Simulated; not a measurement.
# Screening in LiGaO2 (Pna2_1), part 2 of 2

Wanted: ε∞ of LiGaO2 (Pna2_1) from perturbation theory, a sum over states and the RPA step of G0W0, with cost.

Linear response on LDA, plane waves, PAW. Known limits of the many-body steps: not at the basis limit; no spin-orbit coupling; coarse k mesh.

So far. Step 2 (Response to a homogeneous field): One over ε∞ averages 0.30, somewhat over the quarter of exact exchange in PBE0.

## (3) Independent-particle spectrum

The independent-particle spectrum shows where the oscillator strength lies, before excitons and local fields.

This step: independent-particle optics on LDA, plane waves, PAW; PAW set soft_1.

File input.yaml:

```yaml
crystal:
  lattice:
    - [5.395, 0.0, 0.0]
    - [0.0, 6.367, 0.0]
    - [0.0, 0.0, 5.005]
  atoms:
    - { symbol: Li, position: [0.418, 0.128, 0.51] }
    - { symbol: Li, position: [0.582, 0.872, 0.01] }
    - { symbol: Li, position: [0.082, 0.628, 0.01] }
    - { symbol: Li, position: [0.918, 0.372, 0.51] }
    - { symbol: Ga, position: [0.08226, 0.12627, 0.0] }
    - { symbol: Ga, position: [0.91774, 0.87373, 0.5] }
    - { symbol: Ga, position: [0.41774, 0.62627, 0.5] }
    - { symbol: Ga, position: [0.58226, 0.37373, 0.0] }
    - { symbol: O, position: [0.0682, 0.1117, 0.3695] }
    - { symbol: O, position: [0.9318, 0.8883, 0.8695] }
    - { symbol: O, position: [0.4318, 0.6117, 0.8695] }
    - { symbol: O, position: [0.5682, 0.3883, 0.3695] }
    - { symbol: O, position: [0.4069, 0.1376, 0.8937] }
    - { symbol: O, position: [0.5931, 0.8624, 0.3937] }
    - { symbol: O, position: [0.0931, 0.6376, 0.3937] }
    - { symbol: O, position: [0.9069, 0.3624, 0.8937] }
kpoints:
  mp_grid: { grid: [4, 4, 6] }
hamiltonian:
  xc: lda
  pseudopotentials: { kind: paw, paw: { folder: soft_1 }, xc_functional: pbe }
scf:
  occupations: { method: fixed }
  n_extra_bands: 117
output:
  optics: { e_range: [0, 25], de: 0.1, sigma: 0.2 }
```

On the command line:

```sh
$ dft run input.yaml --threads 3 --pin off --max-ram 92160MiB --backend cuda --events-out ev --progress --plain --runs-dir out --devices 1 --max-vram 13GiB
```

Numbers of over 12 decimals in the logs are rounded to 6 here.

The program printed:

```text
[...]
GPUs: using 1 of 1 available (devices: 1).
[...]
GPU FFT provider: cuFFT
GPU libraries: cuBLAS 13.8.2, cuFFT 12.4.0, cuSOLVER 12.3.4
Crystal: 16 atoms, lattice volume = 171.922 Å³
Basis set: ecut = 420 eV, 3371 PW (Γ)
Bands: 173, of which v1, the nominal top of the filled ones, is band 56 counted from 1 (55 counted from 0)
Symmetry: 4 space group operations
[...]
k-points: 36 of 96 (time reversal used)
[...]
GPU buffer pool allocated for 64800 grid points (all kernels)
[...]
SCF iter   1: F=—  HF=-20094.360437 eV  |F-HF|=—  |Δ(HF+E_count)|=         —  Δρ=1.14e-1  dr2=1.08e1  ethr=3.10e-3  ⟨swp⟩=4.9  Hψ=20587  notcnv=0  defer=4100
[...]
SCF iter  12: F=-20090.026542 eV  HF=-20090.026542 eV  |F-HF|=1.09e-11  |Δ(HF+E_count)|=  7.28e-12  Δρ=3.55e-8  dr2=1.50e-12  ethr=1.00e-12  ⟨swp⟩=13.8  Hψ=50471  notcnv=0
SCF 1 converged in 12 iterations: F = -20090.026542 eV  dr2 = 1.50e-12
[...]
Optics k sum: 0 of 36 k-points
Optics k sum: 2 of 36 k-points
[...]
Optics k sum: 36 of 36 k-points
[...]
SCF converged after 12 iterations
Free energy (F): -20090.026542 eV
[...]
Internal energy: -20090.026542 eV  (E = F + TS)
E sigma→0 (E₀):  -20090.026542 eV
Fermi energy:    4.343410 eV
[...]
--- Band table (eV; the first three rows and the last of 36) ---
  k-point 0: bands = [... 52 lower, 3.9009, 4.2851, 4.3176, 4.3434, 7.7081, 10.9204, 11.4022, 12.4031, ... 113 higher]
  k-point 1: bands = [... 52 lower, 3.9155, 4.0292, 4.2452, 4.2849, 8.0834, 10.7913, 11.2284, 12.3081, ... 113 higher]
  k-point 2: bands = [... 52 lower, 3.9736, 3.9787, 4.1386, 4.1971, 8.9077, 10.4236, 11.1313, 12.0039, ... 113 higher]
  k-point 35: bands = [... 52 lower, 3.8815, 3.8815, 3.8893, 3.8893, 11.0320, 11.0320, 11.1364, 11.1364, ... 113 higher]
```

The job ended after 90 s (1 × NVIDIA H100 80GB HBM3 (shared by 6 runs) with 3 threads of AMD EPYC 7R13 (Zen 3), shared host; peak memory 3.6 GiB; 1.8 min of CPU time).

Numbers from this step:

```
ε∞ without local fields (xx, yy, zz)                                   : 3.549, 3.495, 3.520
electrons in the f-sum (xx, yy, zz)                                    : 56.80, 56.77, 56.93
bands in the explicit sum (the static value is completed to all bands) : 173
```

The sum gives ε∞ = 3.55, 3.49 and 3.52 without local fields.

The ε₂ has structure finer than the step of the table below, so its rows give means over 0.5 eV, whole bins alone (the curve runs from 0 to 25 eV). Peaks (eV: height): xx 6.40: 2.56, 9.00: 3.86, 14.90: 3.12; yy 6.40: 2.60, 8.90: 3.11, 10.90: 3.34, 14.70: 3.32; zz 6.50: 2.42, 9.30: 3.37, 10.30: 3.17, 12.60: 3.54.

Independent particles, no local fields, Gaussian width 0.2 eV. The ε₂ by photon energy; means over each step:

| photon energy (eV) | xx | yy | zz |
| --- | --- | --- | --- |
| 2.5 | 0 | 0 | 0 |
| 3.0 | 0.0117 | 0.00685 | 0.0147 |
| 3.5 | 0.446 | 0.364 | 0.453 |
| 4.0 | 1.00 | 0.905 | 0.982 |
| 4.5 | 1.22 | 1.14 | 1.21 |
| 5.0 | 1.38 | 1.33 | 1.37 |
| 5.5 | 1.58 | 1.56 | 1.57 |
| 6.0 | 2.07 | 2.05 | 1.96 |
| 6.5 | 2.50 | 2.49 | 2.33 |
| 7.0 | 2.15 | 1.98 | 1.93 |
| 7.5 | 2.07 | 2.17 | 2.09 |
| 8.0 | 2.50 | 2.18 | 2.73 |
| 8.5 | 3.11 | 2.72 | 3.23 |
| 9.0 | 3.73 | 3.05 | 3.24 |
| 9.5 | 3.26 | 2.73 | 3.13 |
| 10.0 | 3.37 | 2.72 | 2.84 |
| 10.5 | 2.86 | 3.08 | 2.96 |
| 11.0 | 2.66 | 3.28 | 2.70 |
| 11.5 | 2.46 | 3.17 | 2.42 |
| 12.0 | 2.52 | 3.13 | 2.93 |
| 12.5 | 2.90 | 3.12 | 3.46 |
| 13.0 | 2.70 | 3.07 | 3.20 |
| 13.5 | 2.68 | 2.60 | 2.51 |
| 14.0 | 2.77 | 2.53 | 2.39 |
| 14.5 | 2.90 | 3.08 | 2.48 |
| 15.0 | 2.97 | 2.85 | 2.34 |
| 15.5 | 2.34 | 2.23 | 2.24 |
| 16.0 | 1.75 | 1.88 | 1.87 |
| 16.5 | 1.63 | 1.62 | 1.83 |
| 17.0 | 1.52 | 1.37 | 1.65 |
| 17.5 | 1.32 | 1.12 | 1.31 |
| 18.0 | 1.02 | 1.04 | 1.19 |
| 18.5 | 0.873 | 0.876 | 1.01 |
| 19.0 | 0.786 | 0.803 | 0.859 |
| 19.5 | 0.771 | 0.792 | 0.758 |
| 20.0 | 0.729 | 0.737 | 0.649 |
| 20.5 | 0.601 | 0.646 | 0.599 |
| 21.0 | 0.445 | 0.498 | 0.554 |
| 21.5 | 0.467 | 0.480 | 0.563 |
| 22.0 | 0.498 | 0.452 | 0.550 |
| 22.5 | 0.407 | 0.399 | 0.547 |
| 23.0 | 0.395 | 0.419 | 0.533 |
| 23.5 | 0.428 | 0.460 | 0.488 |
| 24.0 | 0.457 | 0.478 | 0.448 |
| 24.5 | 0.445 | 0.454 | 0.402 |

Independent particles, no local fields, Gaussian width 0.2 eV. Loss function against photon energy; read off at these points:

| photon energy (eV) | xx | yy | zz |
| --- | --- | --- | --- |
| 3.00 | 5.0e-5 | 2.2e-5 | 7.9e-5 |
| 3.50 | 0.0206 | 0.0171 | 0.0219 |
| 4.00 | 0.0497 | 0.0464 | 0.0496 |
| 4.50 | 0.0626 | 0.0595 | 0.0636 |
| 5.00 | 0.0712 | 0.0695 | 0.0728 |
| 5.50 | 0.0780 | 0.0782 | 0.0809 |
| 6.00 | 0.0902 | 0.0923 | 0.0922 |
| 6.50 | 0.132 | 0.140 | 0.132 |
| 7.00 | 0.142 | 0.138 | 0.125 |
| 7.50 | 0.127 | 0.142 | 0.117 |
| 8.00 | 0.118 | 0.131 | 0.119 |
| 8.50 | 0.140 | 0.139 | 0.166 |
| 9.00 | 0.173 | 0.181 | 0.180 |
| 9.50 | 0.219 | 0.209 | 0.228 |
| 10.00 | 0.222 | 0.190 | 0.223 |
| 10.50 | 0.303 | 0.201 | 0.260 |
| 11.00 | 0.285 | 0.223 | 0.282 |
| 11.50 | 0.301 | 0.252 | 0.272 |
| 12.00 | 0.290 | 0.261 | 0.224 |
| 12.50 | 0.267 | 0.281 | 0.246 |
| 13.00 | 0.331 | 0.300 | 0.304 |
| 13.50 | 0.325 | 0.374 | 0.401 |
| 14.00 | 0.323 | 0.344 | 0.383 |
| 14.50 | 0.328 | 0.303 | 0.389 |
| 15.00 | 0.326 | 0.343 | 0.423 |
| 15.50 | 0.406 | 0.435 | 0.435 |
| 16.00 | 0.546 | 0.513 | 0.545 |
| 16.50 | 0.606 | 0.583 | 0.541 |
| 17.00 | 0.644 | 0.673 | 0.585 |
| 17.50 | 0.705 | 0.862 | 0.748 |
| 18.00 | 0.911 | 0.945 | 0.824 |
| 18.50 | 1.12 | 1.14 | 0.949 |
| 19.00 | 1.29 | 1.24 | 1.17 |
| 19.50 | 1.29 | 1.25 | 1.32 |
| 20.00 | 1.36 | 1.34 | 1.51 |
| 20.50 | 1.63 | 1.51 | 1.54 |
| 20.90 | 2.01 | 1.83 | 1.50 |
| 21.00 | 1.98 | 1.83 | 1.46 |
| 21.50 | 1.36 | 1.52 | 1.29 |
| 22.00 | 1.38 | 1.46 | 1.26 |
| 22.20 | 1.47 | 1.42 | 1.22 |
| 22.50 | 1.34 | 1.22 | 1.19 |
| 23.00 | 1.04 | 1.00 | 1.20 |
| 23.50 | 0.925 | 0.927 | 1.19 |
| 24.00 | 0.897 | 0.943 | 1.14 |
| 24.50 | 0.960 | 0.985 | 1.01 |
| 25.00 | 0.856 | 0.885 | 0.861 |

Independent particles, no local fields, Gaussian width 0.2 eV. ε₁ against photon energy:

| photon energy (eV) | xx | yy | zz |
| --- | --- | --- | --- |
| 0 | 3.49 | 3.43 | 3.46 |
| 1 | 3.53 | 3.47 | 3.50 |
| 2 | 3.68 | 3.61 | 3.65 |
| 3 | 4.09 | 3.99 | 4.06 |
| 4 | 4.41 | 4.35 | 4.36 |
| 5 | 4.18 | 4.17 | 4.12 |
| 6 | 4.30 | 4.22 | 4.15 |
| 7 | 3.22 | 3.17 | 3.38 |
| 8 | 3.86 | 3.43 | 3.94 |
| 9 | 2.73 | 2.75 | 2.74 |
| 10 | 1.91 | 2.64 | 2.19 |
| 11 | 1.45 | 1.96 | 1.47 |
| 12 | 1.55 | 1.47 | 2.13 |
| 13 | 0.997 | 0.817 | 0.539 |
| 14 | 0.885 | 0.974 | 0.693 |
| 15 | -0.0658 | -0.403 | 0.198 |
| 16 | -0.414 | -0.412 | -0.137 |
| 17 | -0.280 | -0.384 | -0.318 |
| 18 | -0.311 | -0.123 | -0.153 |
| 19 | 0.00811 | 0.0599 | -0.0295 |
| 20 | 0.0566 | 0.0962 | 0.108 |
| 21 | 0.178 | 0.169 | 0.272 |
| 22 | 0.328 | 0.321 | 0.369 |
| 23 | 0.473 | 0.493 | 0.396 |
| 24 | 0.549 | 0.528 | 0.437 |
| 25 | 0.563 | 0.545 | 0.557 |

## (4) RPA screening from the G0W0 run

G0W0 replaces the xc potential by the self-energy, built once from these orbitals. Only a window of levels is corrected, while the sums run over the empty bands that the input names. This step takes PAW set soft_1 files.

This step: G0W0 on LDA, plane waves, PAW; PAW set soft_1.

input.yaml, as its differences from that of step 3:

```diff
@@ -23,3 +23,3 @@
 kpoints:
-  mp_grid: { grid: [4, 4, 6] }
+  mp_grid: { grid: [4, 2, 4] }
 hamiltonian:
@@ -29,4 +29,7 @@
   occupations: { method: fixed }
-  n_extra_bands: 117
-output:
-  optics: { e_range: [0, 25], de: 0.1, sigma: 0.2 }
+gw:
+  n_empty_bands: 942
+  ecut_chi: 180.0
+  qp_bands: [v4, c4]
+  qp_kpoints: band_edges
+  screening: { model: contour_deformation }
```

The program printed:

```text
GPUs: using 1 of 1 available (devices: 1).
[...]
GPU FFT provider: cuFFT
GPU libraries: cuBLAS 13.8.2, cuFFT 12.4.0, cuSOLVER 12.3.4
Crystal: 16 atoms, lattice volume = 171.922 Å³
Basis set: ecut = 420 eV, 3371 PW (Γ)
Bands: 72, of which v1, the nominal top of the filled ones, is band 56 counted from 1 (55 counted from 0)
Symmetry: 4 space group operations
[...]
k-points: 18 of 32 (time reversal used)
[...]
0    60     12.4035    -7.6970    -4.2250   -13.2002  0.8230    13.7019    13.6815  root
[...]
17    57     11.0326   -10.5212    -4.2770   -16.2695  0.8092    12.5309    12.5040  root
    17    58     11.0326   -10.5212    -4.2770   -16.2695  0.8092    12.5309    12.5040  root
    17    59     11.1370   -10.5252    -4.2778   -16.2842  0.8080    12.6462    12.6183  root
    17    60     11.1370   -10.5252    -4.2778   -16.2842  0.8080    12.6462    12.6183  root
[key lines of the parts left out:]
SCF converged after 10 iterations
Free energy (F): -20090.020043 eV
Fermi energy:    4.344365 eV
```

Wall time 2.7 min (1 × NVIDIA H100 80GB HBM3 (shared by 6 runs) with 3 threads); peak memory 4.9 GiB.

Numbers from this step:

* bands summed: 998
* RPA ε∞ on this mesh (eigenvalues): 3.190, 3.239, 3.266
* plane waves in the screening matrix: 929
* G0W0 gap on the mesh: 5.613 eV
* k of the valence top: 0, 0, 0
* k of the conduction bottom: 0, 0, 0
* starting gap on the mesh: 3.364 eV
* least direct G0W0 gap on the computed points: 5.613 eV

The gap on the mesh goes from 3.36 eV to 5.61 eV, a correction of +2.25 eV. Between the two edge states, bare exchange in place of the xc potential would open the gap by 9.97 eV, and correlation takes back 7.72 eV.

Mean over the mesh in bins of 0.25 1/Å. Table of static inverse dielectric function, diagonal by length of q+G:

| length of q+G (Å⁻¹) | static inverse dielectric function, diagonal |
| --- | --- |
| 0.30 | 0.327 |
| 0.53 | 0.360 |
| 0.76 | 0.402 |
| 1.04 | 0.458 |
| 1.26 | 0.508 |
| 1.52 | 0.564 |
| 1.76 | 0.617 |
| 2.01 | 0.665 |
| 2.25 | 0.710 |
| 2.51 | 0.753 |
| 2.75 | 0.787 |
| 3.01 | 0.817 |
| 3.25 | 0.841 |
| 3.51 | 0.862 |
| 3.75 | 0.879 |
| 4.01 | 0.895 |
| 4.25 | 0.908 |
| 4.51 | 0.920 |
| 4.76 | 0.931 |
| 5.01 | 0.940 |
| 5.25 | 0.948 |
| 5.50 | 0.956 |
| 5.75 | 0.962 |
| 6.00 | 0.968 |
| 6.25 | 0.973 |
| 6.50 | 0.977 |
| 6.75 | 0.981 |

## (5) The values together

Times are wall times on 1 × NVIDIA H100 80GB HBM3 (shared by 6 runs) with 3 threads of AMD EPYC 7R13 (Zen 3), shared host, good to a factor of about two.

| method | mesh | ε∞, low | middle | high | mean | time |
| --- | --- | --- | --- | --- | --- | --- |
| perturbation theory (local fields and xc kernel) | 4×4×4 (response on 64 points) | 3.24 | 3.34 | 3.37 | 3.31 | 51 s |
| sum over states (no local fields) | 4×4×6 | 3.49 | 3.52 | 3.55 | 3.52 | 90 s |
| RPA with local fields, on the GW mesh | 4×2×4 | 3.19 | 3.24 | 3.27 | 3.23 | 2.7 min |

## (6) What came out

```yaml
perturbation_theory_local_fields_and_xc_kernel: 3.24, 3.34, 3.37
sum_over_states_no_local_fields: 3.49, 3.52, 3.55
rpa_with_local_fields_on_the_gw_mesh: 3.19, 3.24, 3.27
```

In words: Mean Born effective charge: Li1 1.02, Ga5 2.65, O9 -1.83, O13 -1.84 e. The most distinct maxima of the ε₂ (xx) lie at 6.4, 9.0 and 14.9 eV, the highest at 9 eV. The loss function (xx) has its highest peak at 20.9 eV. The sum without local fields gives 3.52 in the mean against 3.31 by perturbation theory; local fields lower ε∞ and the xc kernel gives part of it back, though the sum also carries the error of its own mesh. The RPA values on the 4×2×4 mesh average 0.98 times those of perturbation theory (means 3.23 and 3.31). Without the xc kernel RPA should lie a little lower, and the mean does, by little. LDA usually puts the gap too low, which tends to raise ε∞. Ions are clamped, so the lattice part of the static constant is not in these numbers.

[Paths, hosts, dates, memory and timing lines, banners, echoed tables and standing remarks are left out of the program output.]

[Logs are printed without paths, hosts, clocks, repeated set-up lines and the standing remarks that a program may print on its own settings, such as how far it seeks lower states.]

[Runs of the session that timed out or met a known fault of the program may be left out.]

[Cells called generated may have been cut or substituted from an entry of the Crystallography Open Database or the Materials Project.]

[Hosts, paths, dates, database ids (printed as entryN), source tags and the programs' standing remarks are cut or masked in the printed files.]
